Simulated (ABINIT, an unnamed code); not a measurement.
**Quasiparticle gap of AlOCl (Pmmn) in ABINIT**

Wanted: ground state, empty states, screening and self-energy for AlOCl (Pmmn).

Program: ABINIT 10.8.3. Level of theory: PBEsol and many-body steps on it, plane waves. Results are calculated unless marked as measured.

Most raw output is cut from this account.

## (1) Set-up

The structure is orthorhombic, space group Pmmn (No. 59). Conventional cell: a = 3.141 Å, b = 3.619 Å, c = 7.926 Å, α = 90.00°, β = 90.00°, γ = 90.00°. Al has 4 O at 1.86 to 1.98 Å and 2 Cl at 2.29 Å nearest. Cl has 2 Al at 2.29 Å nearest. Nearest to O lie 4 Al at 1.86 to 1.98 Å. Farther neighbours and most contacts between anions are not listed.

The cell and positions are those that the Materials Project relaxed with its own functionals (PBE, PBE+U or r2SCAN), kept fixed.

## (2) Ground state

This step: ABINIT 10.8.3; DFT, PBEsol, plane waves, norm-conserving pseudopotentials.

The ground-state density comes first.

File run.abi:

```
acell 3*1.0 Angstrom
rprim 
  3.141440150000 0.000000000000 0.000000000000
  0.000000000000 3.619023340000 0.000000000000
  0.000000000000 0.000000000000 7.925986600000
ntypat 3
znucl 13 17 8
natom 6
typat 1 1 2 2 3 3
xred 
  0.500000000000 0.000000000000 0.896373420000
  0.000000000000 0.500000000000 0.103626580000
  0.000000000000 0.000000000000 0.685550880000
  0.500000000000 0.500000000000 0.314449120000
  0.500000000000 0.500000000000 0.951388750000
  0.000000000000 0.000000000000 0.048611250000
pp_dirpath "pseudos"
pseudos "Al.upf, Cl.upf, O.upf"
ecut 36
ngkpt 6 6 4
nshiftk 1
shiftk 0 0 0
kptopt 1
chksymbreak 0
nband 23
occopt 1
tolvrs 1e-10
nstep 60
prtwf 0
optforces 0
optstress 0
indata_prefix "in"
outdata_prefix "out"
tmpdata_prefix "tmp"
```

Launch:

```console
OMP_NUM_THREADS=1 mpirun -n 4 abinit run.abi > log
```

It took 92 s on 4 MPI ranks of Arm Neoverse V1, shared host; peak memory 0.49 GiB; 6.1 min of CPU time.

Numbers from this step:

```
total energy               : -1923.7203 eV
gap                        : 5.750 eV
k of the valence top       : 0.5, 0, 0
k of the conduction bottom : 0, 0, 0
least direct gap           : 5.982 eV
```

The gap is indirect, with the least direct gap 0.23 eV higher.

## (3) Bands along the symmetry lines

The cheap functional maps the bands first; the places of the edges decide which points the dearer methods must see.

File run.abi:

```
acell 3*1.0 Angstrom
rprim 
  3.141440150000 0.000000000000 0.000000000000
  0.000000000000 3.619023340000 0.000000000000
  0.000000000000 0.000000000000 7.925986600000
ntypat 3
znucl 13 17 8
natom 6
typat 1 1 2 2 3 3
xred 
  0.500000000000 0.000000000000 0.896373420000
  0.000000000000 0.500000000000 0.103626580000
  0.000000000000 0.000000000000 0.685550880000
  0.500000000000 0.500000000000 0.314449120000
  0.500000000000 0.500000000000 0.951388750000
  0.000000000000 0.000000000000 0.048611250000
pp_dirpath "pseudos"
pseudos "Al.upf, Cl.upf, O.upf"
ecut 36
iscf -2
irdden 1
kptopt 0
nkpt 100
kpt 
  0.00000000 0.00000000 0.00000000
  0.06250000 0.00000000 0.00000000
  0.12500000 0.00000000 0.00000000
  0.18750000 0.00000000 0.00000000
  0.25000000 0.00000000 0.00000000
  0.31250000 0.00000000 0.00000000
  0.37500000 0.00000000 0.00000000
  0.43750000 0.00000000 0.00000000
  0.50000000 0.00000000 0.00000000
  0.50000000 0.06250000 0.00000000
  0.50000000 0.12500000 0.00000000
  0.50000000 0.18750000 0.00000000
  0.50000000 0.25000000 0.00000000
  0.50000000 0.31250000 0.00000000
  0.50000000 0.37500000 0.00000000
  0.50000000 0.43750000 0.00000000
  0.50000000 0.50000000 0.00000000
  0.43750000 0.50000000 0.00000000
  0.37500000 0.50000000 0.00000000
  0.31250000 0.50000000 0.00000000
  0.25000000 0.50000000 0.00000000
  0.18750000 0.50000000 0.00000000
  0.12500000 0.50000000 0.00000000
  0.06250000 0.50000000 0.00000000
  0.00000000 0.50000000 0.00000000
  0.00000000 0.43750000 0.00000000
  0.00000000 0.37500000 0.00000000
  0.00000000 0.31250000 0.00000000
  0.00000000 0.25000000 0.00000000
  0.00000000 0.18750000 0.00000000
  0.00000000 0.12500000 0.00000000
  0.00000000 0.06250000 0.00000000
  0.00000000 0.00000000 0.00000000
  0.00000000 0.00000000 0.06250000
  0.00000000 0.00000000 0.12500000
  0.00000000 0.00000000 0.18750000
  0.00000000 0.00000000 0.25000000
  0.00000000 0.00000000 0.31250000
  0.00000000 0.00000000 0.37500000
  0.00000000 0.00000000 0.43750000
  0.00000000 0.00000000 0.50000000
  0.06250000 0.00000000 0.50000000
  0.12500000 0.00000000 0.50000000
  0.18750000 0.00000000 0.50000000
  0.25000000 0.00000000 0.50000000
  0.31250000 0.00000000 0.50000000
  0.37500000 0.00000000 0.50000000
  0.43750000 0.00000000 0.50000000
  0.50000000 0.00000000 0.50000000
  0.50000000 0.06250000 0.50000000
  0.50000000 0.12500000 0.50000000
  0.50000000 0.18750000 0.50000000
  0.50000000 0.25000000 0.50000000
  0.50000000 0.31250000 0.50000000
  0.50000000 0.37500000 0.50000000
  0.50000000 0.43750000 0.50000000
  0.50000000 0.50000000 0.50000000
  0.43750000 0.50000000 0.50000000
  0.37500000 0.50000000 0.50000000
  0.31250000 0.50000000 0.50000000
  0.25000000 0.50000000 0.50000000
  0.18750000 0.50000000 0.50000000
  0.12500000 0.50000000 0.50000000
  0.06250000 0.50000000 0.50000000
  0.00000000 0.50000000 0.50000000
  0.00000000 0.43750000 0.50000000
  0.00000000 0.37500000 0.50000000
  0.00000000 0.31250000 0.50000000
  0.00000000 0.25000000 0.50000000
  0.00000000 0.18750000 0.50000000
  0.00000000 0.12500000 0.50000000
  0.00000000 0.06250000 0.50000000
  0.00000000 0.00000000 0.50000000
  0.50000000 0.00000000 0.00000000
  0.50000000 0.00000000 0.06250000
  0.50000000 0.00000000 0.12500000
  0.50000000 0.00000000 0.18750000
  0.50000000 0.00000000 0.25000000
  0.50000000 0.00000000 0.31250000
  0.50000000 0.00000000 0.37500000
  0.50000000 0.00000000 0.43750000
  0.50000000 0.00000000 0.50000000
  0.00000000 0.50000000 0.00000000
  0.00000000 0.50000000 0.06250000
  0.00000000 0.50000000 0.12500000
  0.00000000 0.50000000 0.18750000
  0.00000000 0.50000000 0.25000000
  0.00000000 0.50000000 0.31250000
  0.00000000 0.50000000 0.37500000
  0.00000000 0.50000000 0.43750000
  0.00000000 0.50000000 0.50000000
  0.50000000 0.50000000 0.00000000
  0.50000000 0.50000000 0.06250000
  0.50000000 0.50000000 0.12500000
  0.50000000 0.50000000 0.18750000
  0.50000000 0.50000000 0.25000000
  0.50000000 0.50000000 0.31250000
  0.50000000 0.50000000 0.37500000
  0.50000000 0.50000000 0.43750000
  0.50000000 0.50000000 0.50000000
istwfk *1
nband 23
nbdbuf 2
tolwfr 1e-08
nstep 40
prtwf 0
prtvol 0
indata_prefix "in"
outdata_prefix "out"
tmpdata_prefix "tmp"
```

The job ended after 92 s (4 MPI ranks; peak memory 0.5 GiB).

This step gave:

| Item | Value |
| --- | --- |
| gap | 5.723 eV |
| k of the valence top | 0.4375, 0, 0.5 |
| k of the conduction bottom | 0, 0, 0 |
| least direct gap | 5.982 eV |

The gap is 5.723 eV, −0.026 eV from the run before at this level.

Electronic bands along the path, in eV, zero at the top of the highest filled band:

| point | band 13 | band 14 | band 15 | band 16 | band 17 | band 18 | band 19 | band 20 |
| --- | --- | --- | --- | --- | --- | --- | --- | --- |
| Γ | -0.45 | -0.34 | -0.32 | -0.26 | 5.72 | 6.88 | 7.76 | 8.71 |
| halfway | -1.28 | -0.53 | -0.32 | -0.25 | 7.40 | 8.15 | 8.21 | 9.09 |
| X | -1.13 | -1.13 | -0.03 | -0.03 | 6.90 | 6.90 | 10.05 | 10.05 |
| halfway | -1.09 | -1.09 | -0.62 | -0.62 | 7.05 | 7.05 | 8.35 | 8.35 |
| S | -1.03 | -1.03 | -0.79 | -0.79 | 7.33 | 7.33 | 7.36 | 7.36 |
| halfway | -1.39 | -1.39 | -1.09 | -1.09 | 8.30 | 8.30 | 8.76 | 8.76 |
| Y | -1.08 | -1.08 | -0.27 | -0.27 | 7.58 | 7.58 | 8.54 | 8.54 |
| halfway | -0.96 | -0.61 | -0.32 | -0.30 | 6.89 | 7.55 | 7.94 | 8.66 |
| Γ | -0.45 | -0.34 | -0.32 | -0.26 | 5.72 | 6.88 | 7.76 | 8.71 |
| halfway | -0.56 | -0.35 | -0.34 | -0.24 | 6.06 | 6.89 | 7.80 | 8.58 |
| Z | -0.52 | -0.37 | -0.35 | -0.23 | 6.56 | 6.81 | 7.67 | 8.46 |
| halfway | -1.23 | -0.86 | -0.41 | -0.15 | 7.14 | 8.36 | 8.93 | 9.39 |
| U | -0.89 | -0.89 | -0.03 | -0.03 | 6.89 | 6.89 | 10.05 | 10.05 |
| halfway | -0.99 | -0.99 | -0.59 | -0.59 | 6.82 | 6.82 | 8.76 | 8.76 |
| R | -1.09 | -1.09 | -0.85 | -0.85 | 7.04 | 7.04 | 7.78 | 7.78 |
| halfway | -1.38 | -1.38 | -0.65 | -0.65 | 8.04 | 8.04 | 8.92 | 8.92 |
| T | -0.65 | -0.65 | -0.27 | -0.27 | 7.73 | 7.73 | 8.21 | 8.21 |
| halfway | -0.92 | -0.39 | -0.39 | -0.22 | 7.11 | 7.32 | 8.08 | 8.68 |
| Z | -0.52 | -0.37 | -0.35 | -0.23 | 6.56 | 6.81 | 7.67 | 8.46 |
| jump to X | -1.13 | -1.13 | -0.03 | -0.03 | 6.90 | 6.90 | 10.05 | 10.05 |
| halfway | -1.00 | -1.00 | -0.03 | -0.03 | 6.90 | 6.90 | 10.06 | 10.06 |
| U | -0.89 | -0.89 | -0.03 | -0.03 | 6.89 | 6.89 | 10.05 | 10.05 |
| jump to Y | -1.08 | -1.08 | -0.27 | -0.27 | 7.58 | 7.58 | 8.54 | 8.54 |
| halfway | -0.82 | -0.82 | -0.27 | -0.27 | 7.64 | 7.64 | 8.39 | 8.39 |
| T | -0.65 | -0.65 | -0.27 | -0.27 | 7.73 | 7.73 | 8.21 | 8.21 |
| jump to S | -1.03 | -1.03 | -0.79 | -0.79 | 7.33 | 7.33 | 7.36 | 7.36 |

## (4) Empty states on the mesh, 4×4×2 mesh, 312 bands

The sums over transitions need many empty states on a uniform mesh; this step solves for them.

File run.abi:

```
acell 3*1.0 Angstrom
rprim 
  3.141440150000 0.000000000000 0.000000000000
  0.000000000000 3.619023340000 0.000000000000
  0.000000000000 0.000000000000 7.925986600000
ntypat 3
znucl 13 17 8
natom 6
typat 1 1 2 2 3 3
xred 
  0.500000000000 0.000000000000 0.896373420000
  0.000000000000 0.500000000000 0.103626580000
  0.000000000000 0.000000000000 0.685550880000
  0.500000000000 0.500000000000 0.314449120000
  0.500000000000 0.500000000000 0.951388750000
  0.000000000000 0.000000000000 0.048611250000
pp_dirpath "pseudos"
pseudos "Al.upf, Cl.upf, O.upf"
ecut 36
ngkpt 4 4 2
nshiftk 1
shiftk 0 0 0
kptopt 1
chksymbreak 0
iscf -2
irdden 1
istwfk *1
nband 312
nbdbuf 28
tolwfr 1e-09
nstep 60
prtvol 0
indata_prefix "in"
outdata_prefix "out"
tmpdata_prefix "tmp"
```

Wall time 10 min (4 MPI ranks); peak memory 0.93 GiB; 40 min of CPU time.

This step gave:

```
gap                                                           : 5.750 eV
k of the valence top                                          : 0.5, 0, 0
k of the conduction bottom                                    : 0, 0, 0
least direct gap                                              : 5.982 eV
k points computed                                             : 18
lowest point of the top converged band, above the valence top : 111.5275 eV
```

On this mesh the gap is 5.750 eV.

## (5) Screening, 4×4×2 mesh, 284 bands, screening to 217.7 eV

The RPA dielectric matrix is built and inverted for each q.

This step: RPA screening on PBEsol, plane waves, norm-conserving pseudopotentials.

Changes to run.abi since step 4:

```diff
@@ -24,10 +24,11 @@
 chksymbreak 0
-iscf -2
-irdden 1
 istwfk *1
-nband 312
-nbdbuf 28
-tolwfr 1e-09
-nstep 60
-prtvol 0
+occopt 1
+irdwfk 1
+optdriver 3
+nband 284
+ecuteps 8
+inclvkb 2
+awtr 1
+symchi 1
 indata_prefix "in"
```

Wall time 16 min (4 MPI ranks); peak memory 6.6 GiB; 65 min of CPU time.

Numbers from this step:

```
ε∞ with local fields, on this mesh, along the program's q direction : 2.847
the same without local fields                                       : 3.332
plasma frequency                                                    : 22.13 eV
plane waves in the screening matrix                                 : 653
```

Local fields lower ε∞ by 15 %. On a Γ-centred mesh this coarse the value itself is usually too large, while a short band sum pulls it down.

## (6) Self-energy, 4×4×2 mesh, 284 bands, screening to 217.7 eV

The self-energy is evaluated for the states that the input lists, and the levels follow from it, in one-shot runs by the linearised quasiparticle equation.

This step: G0W0 on PBEsol, plane waves, norm-conserving pseudopotentials.

Changes to run.abi since step 5:

```diff
@@ -27,8 +27,17 @@
 irdwfk 1
-optdriver 3
+optdriver 4
 nband 284
+gwcalctyp 0
+ecutsigx 36
+symsigma 1
+nkptgw 2
+kptgw 
+  0.5000000000 0.0000000000 0.0000000000
+  0.0000000000 0.0000000000 0.0000000000
+bdgw 
+  15 18
+  15 18
 ecuteps 8
-inclvkb 2
-awtr 1
-symchi 1
+irdscr 1
+ppmodel 1
 indata_prefix "in"
```

Wall time 3.5 min (4 MPI ranks); peak memory 7.4 GiB.

Numbers from this step:

| Item | Value |
| --- | --- |
| G0W0 gap on the points computed | 8.747 eV |
| starting gap on the mesh | 5.750 eV |
| k of the valence top | 0.5, 0, 0 |
| k of the conduction bottom | 0, 0, 0 |
| Z at the valence top | 0.814 |
| Z at the conduction bottom | 0.845 |
| least direct G0W0 gap on the computed points | 8.77 eV |

The gap on the mesh goes from 5.75 eV to 8.75 eV, a correction of +3.00 eV.

Limits: finite bands, cutoff and mesh; coarse k mesh. v1 is the top filled band, c1 the lowest empty one. Levels before and after the correction, in eV, zero at the valence-band top of each column:

|  | conduction bottom | valence top |
| --- | --- | --- |
| Kohn-Sham | 5.75 | 0.00 |
| G0W0 | 8.75 | 0.00 |

|  | level | energy (eV) |
| --- | --- | --- |
| Kohn-Sham | (0.5 0 0) v2-v1 | 0.000 |
| Kohn-Sham | (0.5 0 0) c1-c2 | 6.924 |
| Kohn-Sham | Γ v2 | -0.298 |
| Kohn-Sham | Γ v1 | -0.233 |
| Kohn-Sham | Γ c1 | 5.750 |
| Kohn-Sham | Γ c2 | 6.907 |
| G0W0 | (0.5 0 0) v2-v1 | 0.000 |
| G0W0 | (0.5 0 0) c1-c2 | 10.218 |
| G0W0 | Γ v2 | -0.198 |
| G0W0 | Γ v1 | -0.023 |
| G0W0 | Γ c1 | 8.747 |
| G0W0 | Γ c2 | 10.144 |

## (7) Where the time went

Times are wall times on 4 MPI ranks of Arm Neoverse V1, shared host. The host was busy with other work, so they are no guide to cost.

| step | time | share | memory (GiB) |
| --- | --- | --- | --- |
| ground state | 92 s | 5 % | 0.49 |
| bands along the symmetry lines | 92 s | 5 % | 0.5 |
| empty states on the mesh | 10 min | 31 % | 0.93 |
| screening | 16 min | 49 % | 6.6 |
| self-energy | 3.5 min | 11 % | 7.4 |

## (8) Results

| Quantity | Value |
| --- | --- |
| PBEsol gap | 5.72 eV, indirect |
| G0W0 gap on the mesh | 8.75 eV |
| G0W0 gap over the zone (rigid shift) | 8.72 eV |
| GW settings | 4×4×2 mesh, 284 bands, screening to 217.7 eV, Godby-Needs plasmon pole |
| known limits | not at the basis limit; coarse k mesh |

What this shows: G0W0 moves the gap on the mesh from 5.75 eV to 8.75 eV (+3.00 eV), with Z of 0.81 and 0.84 at the edges. The mesh misses the band edges by 0.03 eV in all; a rigid shift gives 8.72 eV for the zone. Local fields lower the RPA ε∞ on this mesh from 3.33 to 2.85; a Γ-centred mesh this coarse tends to raise both, most where the direct gap is narrow, while a short band sum lowers them. Only 2 of the mesh's irreducible points were corrected, so a valley elsewhere could overtake. The dearest step here is «screening». Bands and cutoff are finite, so the gap is not at the basis limit. The miss can reach some tenths of an eV and take either sign; the mesh is an error of its own. In the G0W0 run levels were corrected at 2 k points alone, so a gap called «on the mesh» is the least over those, and an edge elsewhere would be missed. The 4×4×2 mesh is coarse for this cell, which bears on the long-range parts of exchange and screening.

[Paths, hosts, dates, memory and timing lines, banners, echoed tables and standing remarks are left out of the program output.]

[Logs are printed without paths, hosts, clocks, repeated set-up lines and the standing remarks that a program may print on its own settings, such as how far it seeks lower states.]

[Runs of the session that timed out or met a known fault of the program may be left out.]

[Hosts, paths, dates, database ids (printed as entryN), source tags and the programs' standing remarks are cut or masked in the printed files.]

[G0W0 gaps are taken among the corrected bands and points alone; a level outside them can change the order at an edge.]

[Where the unnamed code stands beside ABINIT at settings called matched, ABINIT's density can come from a denser mesh and the files from another edition; pairs whose starting gaps differed by over 0.03 eV were left out, so agreement reads better than it is.]
